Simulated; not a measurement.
# The vacancy V_Ca in CaO (Fm-3m) at charge 0, part 2 of 2

Wanted: the geometry of V_Ca at charge 0 in CaO (Fm-3m), and the states that it brings. We take a cell of 54 host atoms with 1 Ca taken out.

Plane-wave PAW DFT, r2SCAN; relaxation and single points of a defect supercell.

So far: The starting structure; Relaxation, r2SCAN.

## (3) Single point on the relaxed structure

Level of this step: plane-wave PAW DFT, r2SCAN; single point of a neutral defect supercell on the structure relaxed with r2SCAN; PAW set soft_1.

Defect states can disperse in a cell of this size, so the energy is taken again at a 2×2×2 shifted mesh, on the relaxed structure. This run also reports how far each state near the gap is spread, and the spin density at the nuclei.

The sampling is now a 2×2×2 shifted mesh.

Contents of q0_M2.point/input.yaml:

```yaml
crystal:
  checkpoint: "../q0_M2.relax.run"
  host: checkpoint
basis:
  ecutwfc: 500
  xc_grid: 2
hamiltonian:
  xc: r2scan
  pseudopotentials: { kind: paw, paw: { folder: soft_1 } }
kpoints:
  mp_grid: { grid: [2, 2, 2], shift: [0.5, 0.5, 0.5] }
magnetization:
  spin_polarized: true
  initial_magnetization: 2
  spin_locking: { lock_magnetization: hard }
scf:
  occupations: { method: fermi_dirac, width: 0.01 }
  max_iter: 80
output:
  forces: true
  eigenvalues: true
  charged_corrections:
    epsilon: 3.85
    static_epsilon: 16.67
    defect_position: [0.666667, 0.666667, 0.333333]
  eigenstates: { localisation: true }
  populations: true
  efg: {}
  band_densities: [{ bands: [v1, v1] }, { bands: [c1, c1] }]
  write_density: true
  write_potential: true
  volumetric_format: npy
  elf: true
checkpoint:
  read: "../q0_M2.relax.run"
  write: "../q0_M2.point.run"
  compress: false
  write_wavefunctions: false
  write_every: 100000
```

Started as:

```sh
$ dft run input.yaml --threads 4 --pin off --max-ram 15073MiB --backend cpu --events-out ev --progress --plain --runs-dir out
```

Numbers of over 12 decimals in the logs are rounded to 6 here.

The program printed:

```text
[...]
crystal.checkpoint: the structure is that of <dir>, a `relax` run, at its step 5: its result, under r2scan at a charge of 0 e; 53 atoms read, 0 with a starting moment; crystal.structure_sha256 for this input is
[...]
Crystal: 53 atoms, lattice volume = 778.345 Å³
Basis set: ecut = 500 eV, 19795 PW (Γ), exchange–correlation on 160×160×160 points (8 copies of the dense FFT grid, shifted against one another)
Bands: 265, of which v1, the nominal top of the filled ones, is band 211 counted from 1 (210 counted from 0)
Symmetry: 1 space group operations
[...]
k-points: 4 of 8 (time reversal used)
[...]
Stability of the state it starts from, as read at its close in the collinear treatment: not read, because the mixer in use, unlike msr1, does not test its closes by its own steps (another_mixer); its run was given moments
Starting moments: Σ|m| = 2 μB on 53 of 53 sites; this step starts from the density that it was given
[...]
SCF iter  15: F=-62809.074866 eV  HF=-62809.074866 eV  |F-HF|=2.98e-10  |Δ(HF+E_count)|=   4.47e-9  Δρ=8.80e-7 (↑5.44e-7 ↓8.80e-7)  dr2=1.12e-8  dr2_τ=1.90e-10  dr2_m=8.05e-10  M=2.000 μB ∫|m|=2.388 μB  ethr=1.28e-11  ⟨swp⟩=6.0  Hψ=9468  notcnv=0
SCF 1 converged in 15 iterations: F = -62809.074866 eV  dr2 = 1.12e-8
[...]
this state was not tested for a lower state beside it, because the mixer in use, unlike msr1, does not test its closes by its own steps (another_mixer; see scf.mixing.algorithm and scf.lower_state_search)
SCF converged after 15 iterations
Magnetization: 2.0000 μB (212.0000 up, 210.0000 down)
Absolute magnetization: 2.3924 μB (∫|ρ↑−ρ↓|, with the PAW one-centre terms)
[...]
Per-site moments (μB) at R_I (Å): [(0.000427806, 0.930589), (0.051256, 1.002516), (-0.00119813, 1.002516), [... 50 left out ...]
Free energy (F): -62809.074866 eV
[...]
Internal energy: -62809.074325 eV  (E = F + TS)
E sigma→0 (E₀):  -62809.074595 eV
Entropy (-TS):   -0.000541 eV (-0.010 meV/atom)
Fermi energy:    6.425157 (↑ 8.763554, ↓ 6.422557) eV
[...]
--- Forces (eV/Å), atoms counted from 1 ---
  atom   1  Ca    -0.02061848    -0.02037627     0.02586818
  atom   2  O     -0.01048155    -0.00913300     0.00815453
  [... 25 atoms left out ...]
  atom  28  O     -0.01291287    -0.01180597     0.06123931
  [... 3 atoms left out ...]
  atom  32  O     -0.01368711     0.06320461    -0.01216403
  [... 1 atom left out ...]
  atom  34  O     -0.06050104     0.01004789     0.01472455
  atom  35  Ca     0.05345439    -0.00171948    -0.04643152
  [... 3 atoms left out ...]
  atom  39  Ca     0.03332809     0.02404529     0.03709404
  [... 4 atoms left out ...]
  atom  44  O      0.06245353    -0.01382273    -0.01687426
  [... 1 atom left out ...]
  atom  46  O      0.01344145    -0.06163772     0.01214485
  atom  47  Ca    -0.00261719     0.05526537    -0.04444557
  [... 2 atoms left out ...]
  atom  50  O      0.01288719     0.01514444    -0.06281970
  [... 1 atom left out ...]
  atom  52  Ca     0.03584692     0.04010114     0.02175706
  [... 1 atom left out ...]
  max |Σ_I F_I| component: 3.52e-2 eV/Å
--- PAW observables at the nuclei: V_zz in 10²¹ V/m², potentials from the cell's mean, atoms counted from 1 ---
  [... 54 lines on atoms farther from the defect left out ...]
  atom  28  O  V_zz =    +3.844645   η = 0.0341   by run symmetry: allowed
            electrostatic potential = -623.603860 V   contact ρ = 2156.184901 e/Å³   contact ρ_s (e/Å³): all electrons +0.186416, valence +0.509537
  [... 6 lines on atoms farther from the defect left out ...]
  atom  32  O  V_zz =    +3.925780   η = 0.0327   by run symmetry: allowed
[...]
atom  34  O  V_zz =    +4.026408   η = 0.0344   by run symmetry: allowed
[...]
atom  35  Ca V_zz =    +0.887439   η = 0.7144   by run symmetry: allowed
[...]
atom  39  Ca V_zz =    +0.884722   η = 0.5870   by run symmetry: allowed
[...]
atom  44  O  V_zz =    +3.963906   η = 0.0328   by run symmetry: allowed
[...]
atom  46  O  V_zz =    +4.071897   η = 0.0339   by run symmetry: allowed
[...]
atom  47  Ca V_zz =    +0.889753   η = 0.7046   by run symmetry: allowed
[...]
atom  50  O  V_zz =    +4.163824   η = 0.0332   by run symmetry: allowed
[...]
atom  52  Ca V_zz =    +0.883671   η = 0.6011   by run symmetry: allowed
[...]
--- Band table (eV; the first three rows and the last of 8) ---
[...]
[... further k-points left out ...]
--- Löwdin populations: 53 sites ---
  site symbol       q [e]    m [muB]
     0     Ca      8.3351    -0.0033
     1      O      7.3357     0.0537
  [... 25 atoms left out ...]
    27      O      7.2578     0.2142
  [... 3 atoms left out ...]
    31      O      7.2562     0.2170
  [... 1 atom left out ...]
    33      O      7.2543     0.2204
    34     Ca      8.3324    -0.0036
  [... 3 atoms left out ...]
    38     Ca      8.3324    -0.0038
  [... 4 atoms left out ...]
    43      O      7.2555     0.2184
  [... 1 atom left out ...]
    45      O      7.2534     0.2220
    46     Ca      8.3324    -0.0036
  [... 2 atoms left out ...]
    49      O      7.2515     0.2253
  [... 1 atom left out ...]
    51     Ca      8.3324    -0.0038
  [... 1 atom left out ...]
  spilling = 0.017841 (of n_electrons = 422.000000)
--- Band densities, each state counted as filled ---
  window                                       electrons  max residual (eV)  cut levels
  bands: [v1, v1]                    1.000000 + 1.000000             1.4e-4           2
  bands: [c1, c1]                    1.000000 + 1.000000             1.4e-4           2
```

The job ended after 4.1 min (4 threads of Arm Neoverse V2, shared host; peak memory 5.5 GiB; 15 min of CPU time).

Under r2SCAN at a 2×2×2 shifted mesh the largest force component on this structure is 0.06 eV/Å.

States next to the filling edge at the first k-point, on the run's own zero (eigenstates.tsv). The participation number counts the atoms that a state is spread over, of 53; bands count from 0.

```tsv
spin	band	energy (eV)	occupation	participation	largest share on	share
down	204	6.216	1.00	20.8	O42	0.07
down	205	6.223	1.00	13.7	O44	0.15
down	206	6.224	1.00	13.7	O28	0.17
down	207	6.362	1.00	25.1	O28	0.07
down	208	6.368	1.00	15.0	O46	0.14
down	209	6.368	1.00	15.0	O50	0.17
down	210	6.559	0.00	16.4	O34	0.13
down	211	6.559	0.00	16.4	O50	0.13
down	212	11.336	0.00	42.1	Ca25	0.04
down	213	11.383	0.00	42.3	Ca21	0.04
down	214	11.383	0.00	42.3	Ca25	0.03
up	206	6.082	1.00	25.9	O18	0.07
up	207	6.082	1.00	25.9	O4	0.07
up	208	6.091	1.00	24.8	O42	0.05
up	209	6.233	1.00	26.9	O53	0.05
up	210	6.371	1.00	27.1	O51	0.05
up	211	6.371	1.00	27.1	O51	0.05
up	212	11.338	0.00	42.2	Ca25	0.04
up	213	11.384	0.00	42.3	Ca21	0.04
up	214	11.384	0.00	42.3	Ca25	0.03
up	215	11.866	0.00	40.9	Ca7	0.04
up	216	11.870	0.00	41.8	Ca29	0.04
```

Under r2SCAN at the first k-point of a 2×2×2 shifted mesh, the highest filled state is spin up, spread over 27 of 53 atoms, and the lowest empty one, 0.19 eV above it, is spin down, spread over 16 of 53 atoms.

Löwdin populations of the atoms near the centre, and their excess over far atoms of the same element, which can also hold differences between inequivalent host sites (the log counts sites from 0):

```tsv
atom	distance from the centre (Å)	electrons	excess
O34	2.62	7.254	-0.078
O46	2.62	7.253	-0.079
O50	2.63	7.252	-0.081
O28	2.63	7.258	-0.075
O32	2.63	7.256	-0.076
O44	2.63	7.255	-0.077
Ca52	3.39	8.332	-0.007
Ca35	3.39	8.332	-0.006
```

The largest moments in the atoms' spheres: O50 0.20, O46 0.20, O34 0.20, O44 0.20, O32 0.20, O28 0.19 μB.

Isotropic hyperfine couplings from the contact spin densities (Fermi contact term with core polarisation, no dipolar part), the largest:

```tsv
atom	isotope	distance from the centre (Å)	contact spin density (e/Å³)	A (MHz)
O50	17O	2.63	0.196	-8.8
O46	17O	2.62	0.193	-8.7
O34	17O	2.62	0.192	-8.6
O44	17O	2.63	0.189	-8.5
O32	17O	2.63	0.188	-8.5
O28	17O	2.63	0.186	-8.4
O6	17O	7.30	0.155	-7.0
O42	17O	5.44	0.0469	-2.1
O18	17O	5.44	0.0466	-2.1
O4	17O	5.44	0.0462	-2.1
```

Spin density in the ac plane at fractional y = 0.667, through the centre, with atoms of Ca within 0.45 Å of it.

Ten even steps from '_' (-1.56 × 1e-3 e/Å³) to '@' (-0.08 × 1e-3 e/Å³), each cell a mean:
```
____++%%@@@@@@@@@@####%%@@@@@@@@@@%%--__..**@@%%%%%%@@%%++
++==**%%@@@@@@@@@@@@%%%%@@@@@@@@@@@@##====**@@@@@@@@@@@@%%
@@%%%%@@@@@@@@@@@@@@@@@@@@@@@@@@@@@@%%####%%@@@@@@@@@@@@@@
@@@@@@@@%%%%@@@@@@@@@@@@@@@@@@@@@@@@%%##%%@@@@@@@@@@@@@@@@
@@@@@@@@@@%%@@@@@@@@@@@@@@@@@@@@@@@@%%####@@@@@@@@@@@@@@@@
@@@@@@@@@@@@@@%%##%%@@@@@@@@@@@@@@%%####%%%%@@@@@@@@@@@@@@
%%@@@@@@@@@@@@**::::**@@@@@@%%@@@@##::..++%%@@@@@@@@@@%%##
**%%@@@@@@@@@@##::__::**%%%%####%%##::__..**%%@@@@@@@@%%##
####%%@@@@@@@@@@##--..==####******##++..::**@@@@@@@@@@@@##
@@@@@@@@@@@@@@@@@@%%**##%%##**##**********##@@@@@@@@@@@@@@
@@@@@@@@@@@@@@@@@@%%######**##%%%%##++++**####%%@@@@@@@@@@
@@@@@@@@@@@@@@@@%%##****##****##%%##++==++******##%%@@@@@@
@@@@@@@@@@@@@@@@@@%%****##%%##******++==++##%%##**##@@@@@@
%%@@@@@@@@@@@@@@@@%%##**##%%%%******++++++**%%%%**##%%@@%%
==**%%%%%%%%%%**==++********************++++++******##**==
__..**########++..__..++**++====++++******++======++**++..
....==##%%##%%##==..::==##**++++++++********++++++++++**==
######%%@@@@@@@@%%##**##%%##**####**++++********####****##
%%@@@@@@@@@@@@@@@@@@@@@@@@##**##%%##++==++******##@@%%****
##%%@@@@@@@@@@@@@@@@@@@@@@%%##**####++==++**##****####****
##%%@@@@@@@@@@@@@@@@@@@@@@@@%%####**++==++##%%%%****##****
%%@@@@@@@@@@@@@@@@@@@@@@@@@@@@@@%%####**++**##%%####%%%%##
**@@@@@@@@@@@@@@%%%%%%@@@@@@@@@@@@##====**********####**==
..==%%@@@@@@@@@@##**##%%@@@@@@@@@@##::__--####****####++..
```
Columns run along a (10.3 Å), rows up along c (10.3 Å). Atoms in or near the plane, at fractional coordinates: Ca at (0.00, 0.00), Ca at (0.00, 0.33), Ca at (0.00, 0.67), Ca at (0.33, 0.00), Ca at (0.34, 0.33), Ca at (0.34, 0.66), Ca at (0.67, 0.00), Ca at (0.67, 0.66).

ELF in the ac plane at fractional y = 0.667, through the centre, with atoms of Ca within 0.45 Å of it. It is the smooth field of the valence electrons, not physical close to the nuclei.

Ten even steps from '0' (0.00) to '9' (0.85), each cell a mean:
```
99830003899981000499996000179
89720110279972011037985001015
23200121013420012101231002200
00000011000000001100000001110
00121000000111000000012100000
30021014652012102564101200476
97101028999510005999720101799
99710017999950003999982000599
99930003899982001699995000179
99830110279983000159996001015
23310121013541001002442002200
00000011000000001000000001110
00121000000010000000001000000
30121015763001100000001101476
96101028999610000000000002799
99600016999960000000000001699
99820002899982000000000000289
99830110279983000000000000026
23300121002320001000000001100
00000011000000000000000000000
00121000100111000110001000111
41121015762012103786200101687
96101028999500005999840002899
99610017999940003899983000699
```
Columns run along a (10.3 Å), rows up along c (10.3 Å). Atoms in or near the plane, at fractional coordinates: Ca at (0.00, 0.00), Ca at (0.00, 0.33), Ca at (0.00, 0.67), Ca at (0.33, 0.00), Ca at (0.34, 0.33), Ca at (0.34, 0.66), Ca at (0.67, 0.00), Ca at (0.67, 0.66).

ELF of down spins in the ac plane at fractional y = 0.667, through the centre, with atoms of Ca within 0.45 Å of it. It is the smooth field of the valence electrons, not physical close to the nuclei.

Values, 13 rows by 16 columns, each cell a mean:
```
0.82 0.62 0.06 0.08 0.41 0.80 0.81 0.19 0.08 0.20 0.70 0.83 0.43 0.06 0.12 0.59
0.17 0.15 0.05 0.18 0.10 0.14 0.24 0.06 0.12 0.15 0.07 0.20 0.10 0.07 0.17 0.07
0.06 0.14 0.12 0.04 0.14 0.08 0.10 0.15 0.04 0.12 0.10 0.07 0.17 0.07 0.10 0.17
0.67 0.18 0.09 0.16 0.78 0.75 0.33 0.09 0.08 0.67 0.80 0.48 0.09 0.06 0.45 0.83
0.82 0.63 0.06 0.06 0.62 0.81 0.81 0.19 0.04 0.44 0.81 0.83 0.36 0.04 0.19 0.76
0.46 0.39 0.06 0.18 0.11 0.40 0.57 0.18 0.07 0.08 0.32 0.57 0.27 0.09 0.16 0.15
0.04 0.10 0.07 0.06 0.07 0.03 0.05 0.05 0.04 0.07 0.03 0.04 0.06 0.05 0.07 0.06
0.39 0.11 0.13 0.14 0.66 0.58 0.18 0.08 0.05 0.02 0.01 0.03 0.09 0.05 0.42 0.68
0.82 0.45 0.04 0.09 0.73 0.81 0.76 0.14 0.03 0.02 0.01 0.01 0.02 0.03 0.40 0.82
0.73 0.55 0.07 0.14 0.18 0.62 0.73 0.23 0.06 0.07 0.02 0.01 0.02 0.07 0.08 0.40
0.06 0.08 0.05 0.11 0.09 0.04 0.08 0.05 0.06 0.06 0.03 0.04 0.05 0.04 0.07 0.04
0.20 0.13 0.13 0.10 0.42 0.28 0.10 0.17 0.06 0.39 0.45 0.13 0.10 0.05 0.31 0.48
0.79 0.31 0.05 0.18 0.82 0.81 0.54 0.07 0.06 0.66 0.82 0.76 0.16 0.04 0.48 0.83
```
Columns run along a (10.3 Å), rows up along c (10.3 Å). Atoms in or near the plane, at fractional coordinates: Ca at (0.00, 0.00), Ca at (0.00, 0.33), Ca at (0.00, 0.67), Ca at (0.33, 0.00), Ca at (0.34, 0.33), Ca at (0.34, 0.66), Ca at (0.67, 0.00), Ca at (0.67, 0.66).

From the caveats of place-levels on the r2SCAN run of this state at a 2×2×2 shifted mesh, each cut to its opening words:

- charge 0 (2 μB): its alignment with the host at atomic sites is doubtful: the cell is too small to show whether the defect's potential has decayed: take a larger one
- charge 0 (2 μB): flagged: stability check not made

## (4) What came out

- charge: 0
- total moment: 2.00 μB, locked in the input
- energy gained in the first finished relaxation of this state as set up: 1.60 eV, from the randomly displaced start
- largest displacement from the ideal sites: 0.20 Å
- atoms nearest to the centre: O 2.62, O 2.62, O 2.63, O 2.63, O 2.63, O 2.63 Å
- highest filled state at the first k-point: spin up, spread over 27 of 53 atoms
- lowest empty state at the first k-point: 0.19 eV above it, spin down, spread over 16 of 53 atoms
- largest moment in an atom's sphere: 0.20 μB on O50; 5 others come within a tenth of that

At charge 0 the cell relaxes by 1.60 eV from its start (a figure that depends in part on that start) in its first finished relaxation; after the last one (r2SCAN) atoms stand up to 0.20 Å from the ideal sites; at the first k-point the highest filled state is spread over 27 of 53 atoms and the lowest empty one lies 0.19 eV above it. place-levels (r2SCAN) holds charge 0 at 2 μB (lowest) and 0 μB (0.11 eV over the lowest), and puts (+1/0) at 0.00 eV (with band filling) and (0/−1) at 0.12 eV above the valence top, with a gap of 4.20 eV. The energy fell by 1.603 eV from the randomly displaced start; against the sites as typed, O32 ends farthest off, by 0.20 Å, once the mean shift is taken out. Under r2SCAN the spin or a carrier reads as spread out; as far as it is, those hyperfine couplings shrink as the cell grows and aren't those of a centre alone. Limits: r2SCAN makes the gap too small and tends to spread out bound carriers.

[Logs are printed without paths, hosts, clocks, repeated set-up lines and the standing remarks that a program may print on its own settings, such as how far it seeks lower states.]

[Hosts, paths, dates, database ids (printed as entryN), source tags and the programs' standing remarks are cut or masked in the printed files.]

[A defect's name tells the site on which it was built; relaxed atoms can leave that site.]

[For some hosts the program warned that the k-mesh of the response run may be too coarse for force constants and the static dielectric constant; such warnings are not shown here.]
